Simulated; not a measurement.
**Polymorphs of CdBrCl told apart by optics**

Method, alike for all: unnamed code, PBE, independent particles, without spin-orbit coupling, line width 0.15 eV (Gaussian).

Structure 1:

```
CELL_PARAMETERS angstrom
3.98873 0.00631 0.00000
1.98650 3.45842 0.00000
0.00000 0.00000 29.81551
ATOMIC_POSITIONS crystal
Cd 0.66715 0.66547 0.31437
Br 0.00047 0.99886 0.36778
Cl 0.33390 0.33215 0.26739
```

Structure 2:

```xyz
3
Lattice="4.2083 -0.0006 0.0000 0.0061 4.0908 0.0000 0.0000 0.0000 29.7041" Properties=species:S:1:pos:R:3 pbc="T T T"
Cd    0.0261    2.0639    9.3661
Br    2.1301    2.0607   10.9649
Cl    0.0222    0.0181    7.9026
```

Spectrum A:

E (eV), absorbance (%) and a bar:
```
     0.00       0.00 
     0.25       0.00 
     0.50       0.00 
     0.75       0.00 
     1.00       0.00 
     1.25       0.00 
     1.50       0.00 
     1.75       0.00 
     2.00       0.00 
     2.25       0.00 
     2.50       0.00 
     2.75       0.00 
     3.00       0.00 
     3.25       0.23 
     3.50       0.79 #
     3.75       0.81 #
     4.00       0.91 ##
     4.25       2.95 #####
     4.50       4.24 #######
     4.75       3.76 ######
     5.00       2.90 #####
     5.25       3.38 ######
     5.50       8.52 ##############
     5.75      12.36 #####################
     6.00       8.58 ##############
     6.25       7.71 #############
     6.50      13.81 #######################
     6.75      17.88 ##############################
     7.00       8.29 ##############
     7.25       6.03 ##########
     7.50       5.42 #########
     7.75       5.29 #########
     8.00       6.38 ###########
     8.25       7.70 #############
     8.50      10.04 #################
     8.75       9.27 ################
     9.00      10.45 ##################
     9.25      11.85 ####################
     9.50      10.38 #################
     9.75      10.75 ##################
    10.00      10.09 #################
```

Spectrum B:

```csv
E (eV),absorbance (%)
0.00,0.00
0.25,0.00
0.50,0.00
0.75,0.00
1.00,0.00
1.25,0.00
1.50,0.00
1.75,0.00
2.00,0.00
2.25,0.00
2.50,0.00
2.75,0.00
3.00,0.00
3.25,0.06
3.50,1.59
3.75,2.43
4.00,2.58
4.25,3.19
4.50,4.44
4.75,6.93
5.00,5.40
5.25,3.65
5.50,3.03
5.75,3.47
6.00,4.03
6.25,3.58
6.50,2.80
6.75,2.81
7.00,4.87
7.25,7.29
7.50,10.71
7.75,10.03
8.00,6.12
8.25,8.24
8.50,8.07
8.75,4.92
9.00,6.21
9.25,8.52
9.50,7.50
9.75,5.91
10.00,9.49
```

Task: Which spectrum belongs to which structure?

Result: A is structure 1 (P3m1, 137.0 Å³ an atom): least direct gap 3.31 eV, static polarisability 1.61 Å, strongest peak along the first axis at 6.66 eV. B is structure 2 (P2, 170.5 Å³ an atom): least direct gap 3.09 eV, static polarisability 1.27 Å, strongest peak along the first axis at 7.56 eV.

Cells made by substitution are models, which may or may not match a known phase.

Wall times in the study that this comes from, which may hold more runs than are used here (PBE, CdBrCl, 3 atoms, cutoff 420 eV), on shared hosts:

| run | k-mesh | dense mesh | hardware | wall time |
| --- | --- | --- | --- | --- |
| cell relaxation | 8×8×1 | – | 4 threads of AMD EPYC 9R45 (Zen 5) | 9.7 s |
| SCF and bands | 8×8×1 | – | 4 threads of AMD EPYC 9R45 (Zen 5) | 5.2 s |
| SCF and optical response | 8×8×1 | 14×14×1 | 4 threads of AMD EPYC 9R45 (Zen 5) | 98 s |
| cell relaxation | 6×6×1 | – | 4 threads of Intel Xeon Platinum 8375C at 2.90GHz (Ice Lake) | 29 s |
| SCF and bands | 6×7×1 | – | 4 threads of Intel Xeon Platinum 8375C at 2.90GHz (Ice Lake) | 14 s |
| SCF and optical response | 6×7×1 | 12×12×1 | 4 threads of Intel Xeon Platinum 8375C at 2.90GHz (Ice Lake) | 2.1 min |

[Logs are printed without paths, hosts, clocks, repeated set-up lines and the standing remarks that a program may print on its own settings, such as how far it seeks lower states.]
